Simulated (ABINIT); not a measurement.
## CaF2 (Fluorite): G0W0 in ABINIT against the wavefunction cutoff in GW

Aim: move the wavefunction cutoff in GW of a G0W0 run on CaF2 (Fluorite) over a wide range.

Main program and level: ABINIT 10.8.3; PBE and many-body steps on it, plane waves.

### Step 1. The starting structure

The structure is cubic, space group Fm-3m (No. 225). The conventional cell has a = 5.462 Å, b = 5.462 Å, c = 5.462 Å, α = 90.00°, β = 90.00°, γ = 90.00°. Nearest to Ca lie 8 F at 2.37 Å. Nearest to F lie 4 Ca at 2.37 Å. Farther neighbours and most contacts between anions are not listed.

Structure file:

```cif
data_structure
_symmetry_space_group_name_H-M 'P 1'
_symmetry_Int_Tables_number 1
_cell_length_a 3.8622
_cell_length_b 3.8622
_cell_length_c 3.8622
_cell_angle_alpha 60.000
_cell_angle_beta 60.000
_cell_angle_gamma 60.000
_cell_volume 40.74
loop_
_atom_site_label
_atom_site_type_symbol
_atom_site_fract_x
_atom_site_fract_y
_atom_site_fract_z
_atom_site_occupancy
Ca1 Ca 0.00000 0.00000 0.00000 1
F2 F 0.25000 0.25000 0.25000 1
F3 F 0.75000 0.75000 0.75000 1
```

The cell and positions come from the Crystallography Open Database and are kept as given unless a step says otherwise.

### Step 2. Screening, 4×4×4 mesh, 78 bands, screening to 163.3 eV

This step: ABINIT 10.8.3; RPA screening on PBE, plane waves, norm-conserving pseudopotentials.

The RPA dielectric matrix is built and inverted for each q.

run.abi

```
acell 3*1.0 Angstrom
rprim 
  0.000000000000 2.731000000000 2.731000000000
  2.731000000000 0.000000000000 2.731000000000
  2.731000000000 2.731000000000 -0.000000000000
ntypat 2
znucl 20 9
natom 3
typat 1 2 2
xred 
  0.000000000000 0.000000000000 0.000000000000
  0.250000000000 0.250000000000 0.250000000000
  0.750000000000 0.750000000000 0.750000000000
pp_dirpath "pseudos"
pseudos "Ca.upf, F.upf"
ecut 36
ngkpt 4 4 4
nshiftk 1
shiftk 0 0 0
kptopt 1
chksymbreak 0
istwfk *1
occopt 1
irdwfk 1
optdriver 3
nband 78
ecuteps 6
inclvkb 2
awtr 1
symchi 1
ecutwfn 10.8
indata_prefix "in"
outdata_prefix "out"
tmpdata_prefix "tmp"
```

Command:

```
$ OMP_NUM_THREADS=1 mpirun -n 8 abinit run.abi > log
```

The program printed:

```text
.Version 10.8.3 of ABINIT. v10.8.2 released Aug 2026.

 Symmetries : space group Fm -3 m (#225); Bravais cF (face-center cubic)
[... echo of the input left out ...]
== DATASET  1 ==================================================================
-   mpi_nproc: 8, omp_nthreads: 1 (-1 if OMP is not activated)

--- !DatasetInfo
iteration_state: {dtset: 1, }
dimensions: {natom: 3, nkpt: 8, mband: 78, nsppol: 1, nspinor: 1, nspden: 1, mpw: 483, }
cutoff_energies: {ecut:  10.8, pawecutdg:  -1.0, }
electrons: {nelect:   2.40000000E+01, charge:   0.00000000E+00, occopt:   1.00000000E+00, tsmear:   1.00000000E-02, }

 SCREENING: Calculation of the susceptibility and dielectric matrices

 Based on a program developped by R.W. Godby, V. Olevano, G. Onida, and L. Reining.
 Incorporated in ABINIT by V. Olevano, G.-M. Rignanese, and M. Torrent.
.Using double precision arithmetic ; gwpc =  8

[... cell and pseudopotentials left out ...]
--------------------------------------------------------------------------------

 ==== K-mesh for the wavefunctions ====
 Number of points in the irreducible wedge :     8
[... list of points left out ...]
 Together with 48 symmetry operations and time-reversal symmetry
 yields    64 points in the full Brillouin Zone.

 ==== Q-mesh for the screening function ====
 Number of points in the irreducible wedge :     8
[... list of points left out ...]
 Together with 48 symmetry operations and time-reversal symmetry
 yields    64 points in the full Brillouin Zone.

 setmesh: FFT mesh size selected  =    20x   20x   20
          total number of points  =         8000

 vcoul_init : cutoff-mode = AUXILIARY_FUNCTION
 q-points for optical limit:   1
     1)      0.000010    0.000020    0.000030

- screening: taking advantage of time-reversal symmetry
- Maximum band index for partially occupied states nbvw = 12
- Remaining bands to be divided among processors   nbcw = 66
- Number of bands treated by each node ~8

 Number of electrons calculated from density =   23.6962; Expected =   24.0000
 average of density, n =  0.086196
 r_s =    1.4043
 omega_plasma =   28.3204 [eV]

 calculating chi0 at frequencies [eV] :
  1    0.000000E+00    0.000000E+00
  2    0.000000E+00    2.832035E+01

--------------------------------------------------------------------------------
  q-point number  1        q = ( 0.000000, 0.000000, 0.000000) [r.l.u.]
--------------------------------------------------------------------------------
[... chi0 elements left out ...]
 For q-point:  0.000010 0.000020 0.000030
  dielectric constant =   2.2960
  dielectric constant without local fields =   2.4869

  Average fulfillment of the sum rule on Im[epsilon] for q-point    1 :     53.25  [%]
[... wings left out ...]
  q-point number  2        q = ( 0.250000, 0.000000, 0.000000) [r.l.u.]
--------------------------------------------------------------------------------
[... chi0 elements left out ...]
  Average fulfillment of the sum rule on Im[epsilon] for q-point    2 :     67.51  [%]

 [... 6 further q-points ...]
```

Wall time 4.1 s (8 MPI ranks of Arm Neoverse V2, shared host); peak memory 0.64 GiB.

Numbers from this step:

| Property | Result |
| --- | --- |
| ε∞ with local fields, on this mesh, along the program's q direction | 2.296 |
| the same without local fields | 2.487 |
| plasma frequency | 28.32 eV |
| plane waves in the screening matrix | 181 |

Local fields lower ε∞ by 8 %. On a Γ-centred mesh this coarse the value itself is usually too large, while a short band sum pulls it down.

### Step 3. 10.8 Ha

This step: G0W0 on PBE, plane waves, norm-conserving pseudopotentials.

run.abi, as its differences from that of step 2:

```diff
@@ -24,8 +24,17 @@
 irdwfk 1
-optdriver 3
+optdriver 4
 nband 78
+gwcalctyp 0
+ecutsigx 10.8
+symsigma 1
+nkptgw 2
+kptgw 
+  0.5000000000 0.5000000000 0.0000000000
+  0.0000000000 0.0000000000 0.0000000000
+bdgw 
+  10 14
+  10 15
 ecuteps 6
-inclvkb 2
-awtr 1
-symchi 1
+irdscr 1
+ppmodel 1
 ecutwfn 10.8
```

The program printed:

```text
.Version 10.8.3 of ABINIT. v10.8.2 released Aug 2026.

 Symmetries : space group Fm -3 m (#225); Bravais cF (face-center cubic)
[... echo of the input left out ...]
== DATASET  1 ==================================================================
-   mpi_nproc: 8, omp_nthreads: 1 (-1 if OMP is not activated)

--- !DatasetInfo
iteration_state: {dtset: 1, }
dimensions: {natom: 3, nkpt: 8, mband: 78, nsppol: 1, nspinor: 1, nspden: 1, mpw: 483, }
cutoff_energies: {ecut:  10.8, pawecutdg:  -1.0, }
electrons: {nelect:   2.40000000E+01, charge:   0.00000000E+00, occopt:   1.00000000E+00, tsmear:   1.00000000E-02, }

 SIGMA: Calculation of the GW corrections

 Based on a program developped by R.W. Godby, V. Olevano, G. Onida, and L. Reining.
 Incorporated in ABINIT by V. Olevano, G.-M. Rignanese, and M. Torrent.
.Using double precision arithmetic ; gwpc =  8

[... cell and pseudopotentials left out ...]
--------------------------------------------------------------------------------

 ==== K-mesh for the wavefunctions ====
 Number of points in the irreducible wedge :     8
[... list of points left out ...]
 Together with 48 symmetry operations and time-reversal symmetry
 yields    64 points in the full Brillouin Zone.

 ==== Q-mesh for screening function ====
 Number of points in the irreducible wedge :     8
[... list of points left out ...]
 Together with 48 symmetry operations and time-reversal symmetry
 yields    64 points in the full Brillouin Zone.

 vcoul_init : cutoff-mode = AUXILIARY_FUNCTION
 q-points for optical limit:   1
     1)      0.000010    0.000020    0.000030
 setmesh: FFT mesh size selected  =    24x   24x   24
          total number of points  =        13824

 Number of electrons calculated from density =   23.6962; Expected =   24.0000
 average of density, n =  0.086196
 r_s =    1.4043
 omega_plasma =   28.3204 [eV]

 === KS Band Gaps ===
  >>>> For spin  1
   Minimum direct gap =   7.5850 [eV], located at k-point      :   0.0000  0.0000  0.0000
   Fundamental gap    =   7.3322 [eV], Top of valence bands at :   0.5000  0.5000  0.0000
                                       Bottom of conduction at :   0.0000  0.0000  0.0000
 SIGMA fundamental parameters:
 PLASMON POLE MODEL  1
 number of plane-waves for SigmaX                  459
 number of plane-waves for SigmaC and W            181
 number of plane-waves for wavefunctions           459
 number of bands                                    78
 number of independent spin polarizations            1
 number of spinorial components                      1
 number of k-points in IBZ                           8
 number of q-points in IBZ                           8
 number of symmetry operations                      48
 number of k-points in BZ                           64
 number of q-points in BZ                           64
 number of frequencies for dSigma/dE                 9
 frequency step for dSigma/dE [eV]                0.25
 number of omega for Sigma on real axis              0
 max omega for Sigma on real axis  [eV]           0.00
 zcut for avoiding poles [eV]                     0.10

 EPSILON^-1 parameters (SCR file):
 dimension of the eps^-1 matrix on file            181
 dimension of the eps^-1 matrix used               181
 number of plane-waves for wavefunctions           459
 number of bands                                    78
 number of q-points in IBZ                           8
 number of frequencies                               2
 number of real frequencies                          1
 number of imag frequencies                          1

 matrix elements of self-energy operator (all in [eV])

 Perturbative Calculation

--- !SelfEnergy_ee
iteration_state: {dtset: 1, }
kpoint     : [   0.500,    0.500,    0.000, ]
spin       : 1
KS_gap     :    8.145
QP_gap     :   12.141
Delta_QP_KS:    3.996
data: !SigmaeeData |
     Band     E0 <VxcDFT>   SigX SigC(E0)      Z dSigC/dE  Sig(E)    E-E0       E
       10   0.851 -21.107 -27.191   4.518   0.833  -0.201 -22.411  -1.304  -0.453
       11   0.851 -21.107 -27.191   4.518   0.833  -0.201 -22.411  -1.304  -0.453
       12   1.210 -21.579 -27.646   4.588   0.833  -0.200 -22.811  -1.232  -0.022
       13   9.354 -12.878  -6.716  -3.030   0.883  -0.133 -10.114   2.765  12.119
       14  10.751 -15.523  -7.942  -3.446   0.878  -0.139 -11.893   3.630  14.381

--- !SelfEnergy_ee
iteration_state: {dtset: 1, }
kpoint     : [   0.000,    0.000,    0.000, ]
spin       : 1
KS_gap     :    7.585
QP_gap     :   10.095
Delta_QP_KS:    2.510
data: !SigmaeeData |
     Band     E0 <VxcDFT>   SigX SigC(E0)      Z dSigC/dE  Sig(E)    E-E0       E
       10   0.957 -21.482 -27.578   4.585   0.832  -0.202 -22.739  -1.257  -0.300
       11   0.957 -21.482 -27.578   4.585   0.832  -0.202 -22.739  -1.257  -0.300
       12   0.957 -21.482 -27.578   4.585   0.832  -0.202 -22.739  -1.257  -0.300
       13   8.542  -9.284  -4.778  -3.100   0.892  -0.122  -8.031   1.253   9.795
       14  10.399 -14.304  -6.855  -3.504   0.880  -0.136 -10.832   3.472  13.871
       15  10.399 -14.304  -6.855  -3.504   0.880  -0.136 -10.832   3.472  13.871

== END DATASET(S) ==============================================================
================================================================================

 -outvars: echo values of variables after computation  --------
           etotal      0.0000000000E+00
            nband          78
             nkpt           8
          spgroup         225
 [... the other variables as echoed above ...]

 Calculation completed.
```

The job ended after 3.1 s (8 MPI ranks; peak memory 0.69 GiB; 24 s of CPU time).

This step gave:

```yaml
g0w0_gap_on_the_points_computed: 9.817 eV
starting_gap_on_the_mesh: 7.332 eV
k_of_the_valence_top: 0.5, 0.5, 0
k_of_the_conduction_bottom: 0, 0, 0
z_at_the_valence_top: 0.833
z_at_the_conduction_bottom: 0.892
least_direct_g0w0_gap_on_the_computed_points: 10.10 eV
```

### Step 4. Screening, 4×4×4 mesh, 78 bands, screening to 163.3 eV

This step: RPA screening on PBE, plane waves, norm-conserving pseudopotentials.

run.abi, as its differences from that of step 3:

```diff
@@ -24,18 +24,9 @@
 irdwfk 1
-optdriver 4
+optdriver 3
 nband 78
-gwcalctyp 0
-ecutsigx 10.8
-symsigma 1
-nkptgw 2
-kptgw 
-  0.5000000000 0.5000000000 0.0000000000
-  0.0000000000 0.0000000000 0.0000000000
-bdgw 
-  10 14
-  10 15
 ecuteps 6
-irdscr 1
-ppmodel 1
-ecutwfn 10.8
+inclvkb 2
+awtr 1
+symchi 1
+ecutwfn 18
 indata_prefix "in"
```

The program printed:

```text
.Version 10.8.3 of ABINIT. v10.8.2 released Aug 2026.

 Symmetries : space group Fm -3 m (#225); Bravais cF (face-center cubic)
[... echo of the input left out ...]
== DATASET  1 ==================================================================
-   mpi_nproc: 8, omp_nthreads: 1 (-1 if OMP is not activated)

--- !DatasetInfo
iteration_state: {dtset: 1, }
dimensions: {natom: 3, nkpt: 8, mband: 78, nsppol: 1, nspinor: 1, nspden: 1, mpw: 1008, }
cutoff_energies: {ecut:  18.0, pawecutdg:  -1.0, }
electrons: {nelect:   2.40000000E+01, charge:   0.00000000E+00, occopt:   1.00000000E+00, tsmear:   1.00000000E-02, }

 SCREENING: Calculation of the susceptibility and dielectric matrices

 Based on a program developped by R.W. Godby, V. Olevano, G. Onida, and L. Reining.
 Incorporated in ABINIT by V. Olevano, G.-M. Rignanese, and M. Torrent.
.Using double precision arithmetic ; gwpc =  8

[... cell and pseudopotentials left out ...]
--------------------------------------------------------------------------------

 ==== K-mesh for the wavefunctions ====
 Number of points in the irreducible wedge :     8
[... list of points left out ...]
 Together with 48 symmetry operations and time-reversal symmetry
 yields    64 points in the full Brillouin Zone.

 ==== Q-mesh for the screening function ====
 Number of points in the irreducible wedge :     8
[... list of points left out ...]
 Together with 48 symmetry operations and time-reversal symmetry
 yields    64 points in the full Brillouin Zone.

 setmesh: FFT mesh size selected  =    24x   24x   24
          total number of points  =        13824

 vcoul_init : cutoff-mode = AUXILIARY_FUNCTION
 q-points for optical limit:   1
     1)      0.000010    0.000020    0.000030

- screening: taking advantage of time-reversal symmetry
- Maximum band index for partially occupied states nbvw = 12
- Remaining bands to be divided among processors   nbcw = 66
- Number of bands treated by each node ~8

 Number of electrons calculated from density =   23.9631; Expected =   24.0000
 average of density, n =  0.087167
 r_s =    1.3991
 omega_plasma =   28.4794 [eV]

 calculating chi0 at frequencies [eV] :
  1    0.000000E+00    0.000000E+00
  2    0.000000E+00    2.847944E+01

--------------------------------------------------------------------------------
  q-point number  1        q = ( 0.000000, 0.000000, 0.000000) [r.l.u.]
--------------------------------------------------------------------------------
[... chi0 elements left out ...]
 For q-point:  0.000010 0.000020 0.000030
  dielectric constant =   2.2018
  dielectric constant without local fields =   2.3825

  Average fulfillment of the sum rule on Im[epsilon] for q-point    1 :     53.93  [%]
[... wings left out ...]
  q-point number  2        q = ( 0.250000, 0.000000, 0.000000) [r.l.u.]
--------------------------------------------------------------------------------
[... chi0 elements left out ...]
  Average fulfillment of the sum rule on Im[epsilon] for q-point    2 :     66.27  [%]

 [... 6 further q-points ...]
```

It took 6.5 s on 8 MPI ranks; peak memory 0.82 GiB.

Numbers from this step:

```
ε∞ with local fields, on this mesh, along the program's q direction : 2.202
the same without local fields                                       : 2.382
plasma frequency                                                    : 28.48 eV
plane waves in the screening matrix                                 : 181
```

### Step 5. 18 Ha

The self-energy is evaluated for the states that the input lists, and the levels follow from it, in one-shot runs by the linearised quasiparticle equation.

This step: G0W0 on PBE, plane waves, norm-conserving pseudopotentials.

run.abi, as its differences from that of step 4:

```diff
@@ -24,8 +24,17 @@
 irdwfk 1
-optdriver 3
+optdriver 4
 nband 78
+gwcalctyp 0
+ecutsigx 18
+symsigma 1
+nkptgw 2
+kptgw 
+  0.5000000000 0.5000000000 0.0000000000
+  0.0000000000 0.0000000000 0.0000000000
+bdgw 
+  10 14
+  10 15
 ecuteps 6
-inclvkb 2
-awtr 1
-symchi 1
+irdscr 1
+ppmodel 1
 ecutwfn 18
```

The program printed:

```text
.Version 10.8.3 of ABINIT. v10.8.2 released Aug 2026.

 Symmetries : space group Fm -3 m (#225); Bravais cF (face-center cubic)
[... echo of the input left out ...]
== DATASET  1 ==================================================================
-   mpi_nproc: 8, omp_nthreads: 1 (-1 if OMP is not activated)

--- !DatasetInfo
iteration_state: {dtset: 1, }
dimensions: {natom: 3, nkpt: 8, mband: 78, nsppol: 1, nspinor: 1, nspden: 1, mpw: 1008, }
cutoff_energies: {ecut:  18.0, pawecutdg:  -1.0, }
electrons: {nelect:   2.40000000E+01, charge:   0.00000000E+00, occopt:   1.00000000E+00, tsmear:   1.00000000E-02, }

 SIGMA: Calculation of the GW corrections

 Based on a program developped by R.W. Godby, V. Olevano, G. Onida, and L. Reining.
 Incorporated in ABINIT by V. Olevano, G.-M. Rignanese, and M. Torrent.
.Using double precision arithmetic ; gwpc =  8

[... cell and pseudopotentials left out ...]
--------------------------------------------------------------------------------

 ==== K-mesh for the wavefunctions ====
 Number of points in the irreducible wedge :     8
[... list of points left out ...]
 Together with 48 symmetry operations and time-reversal symmetry
 yields    64 points in the full Brillouin Zone.

 ==== Q-mesh for screening function ====
 Number of points in the irreducible wedge :     8
[... list of points left out ...]
 Together with 48 symmetry operations and time-reversal symmetry
 yields    64 points in the full Brillouin Zone.

 vcoul_init : cutoff-mode = AUXILIARY_FUNCTION
 q-points for optical limit:   1
     1)      0.000010    0.000020    0.000030
 setmesh: FFT mesh size selected  =    27x   27x   27
          total number of points  =        19683

 Number of electrons calculated from density =   23.9631; Expected =   24.0000
[...]
number of omega for Sigma on real axis              0
 max omega for Sigma on real axis  [eV]           0.00
 zcut for avoiding poles [eV]                     0.10

 EPSILON^-1 parameters (SCR file):
 dimension of the eps^-1 matrix on file            181
 dimension of the eps^-1 matrix used               181
 number of plane-waves for wavefunctions           965
 number of bands                                    78
 number of q-points in IBZ                           8
 number of frequencies                               2
 number of real frequencies                          1
 number of imag frequencies                          1

 matrix elements of self-energy operator (all in [eV])

 Perturbative Calculation

--- !SelfEnergy_ee
iteration_state: {dtset: 1, }
kpoint     : [   0.500,    0.500,    0.000, ]
spin       : 1
KS_gap     :    8.145
QP_gap     :   12.403
Delta_QP_KS:    4.259
data: !SigmaeeData |
     Band     E0 <VxcDFT>   SigX SigC(E0)      Z dSigC/dE  Sig(E)    E-E0       E
       10   0.851 -22.415 -29.567   5.026   0.820  -0.220 -24.158  -1.742  -0.891
       11   0.851 -22.415 -29.567   5.026   0.820  -0.220 -24.158  -1.742  -0.891
       12   1.210 -23.004 -30.165   5.113   0.819  -0.220 -24.683  -1.678  -0.469
[...]
--- !SelfEnergy_ee
iteration_state: {dtset: 1, }
kpoint     : [   0.000,    0.000,    0.000, ]
spin       : 1
KS_gap     :    7.585
QP_gap     :   10.415
Delta_QP_KS:    2.830
data: !SigmaeeData |
     Band     E0 <VxcDFT>   SigX SigC(E0)      Z dSigC/dE  Sig(E)    E-E0       E
[...]
14  10.399 -14.754  -7.226  -3.663   0.876  -0.141 -11.367   3.387  13.787
       15  10.399 -14.754  -7.226  -3.663   0.876  -0.141 -11.367   3.387  13.787

== END DATASET(S) ==============================================================
================================================================================

 -outvars: echo values of variables after computation  --------
           etotal      0.0000000000E+00
            nband          78
             nkpt           8
          spgroup         225
 [... the other variables as echoed above ...]

 Calculation completed.
```

The job ended after 3.3 s (8 MPI ranks; peak memory 0.81 GiB).

This step gave:

```
G0W0 gap on the points computed              : 10.08 eV
starting gap on the mesh                     : 7.332 eV
k of the valence top                         : 0.5, 0.5, 0
k of the conduction bottom                   : 0, 0, 0
Z at the valence top                         : 0.819
Z at the conduction bottom                   : 0.891
least direct G0W0 gap on the computed points : 10.42 eV
```

The gap on the mesh goes from 7.33 eV to 10.08 eV, a correction of +2.75 eV.

(Continued in part 2 of 2.)

[Paths, hosts, dates, memory and timing lines, banners, echoed tables and standing remarks are left out of the program output.]

[Logs are printed without paths, hosts, clocks, repeated set-up lines and the standing remarks that a program may print on its own settings, such as how far it seeks lower states.]

[Runs of the session that timed out or met a known fault of the program may be left out.]

[Hosts, paths, dates, database ids (printed as entryN), source tags and the programs' standing remarks are cut or masked in the printed files.]

[G0W0 gaps are taken among the corrected bands and points alone; a level outside them can change the order at an edge.]

[Where the unnamed code stands beside ABINIT at settings called matched, ABINIT's density can come from a denser mesh and the files from another edition; pairs whose starting gaps differed by over 0.03 eV were left out, so agreement reads better than it is.]
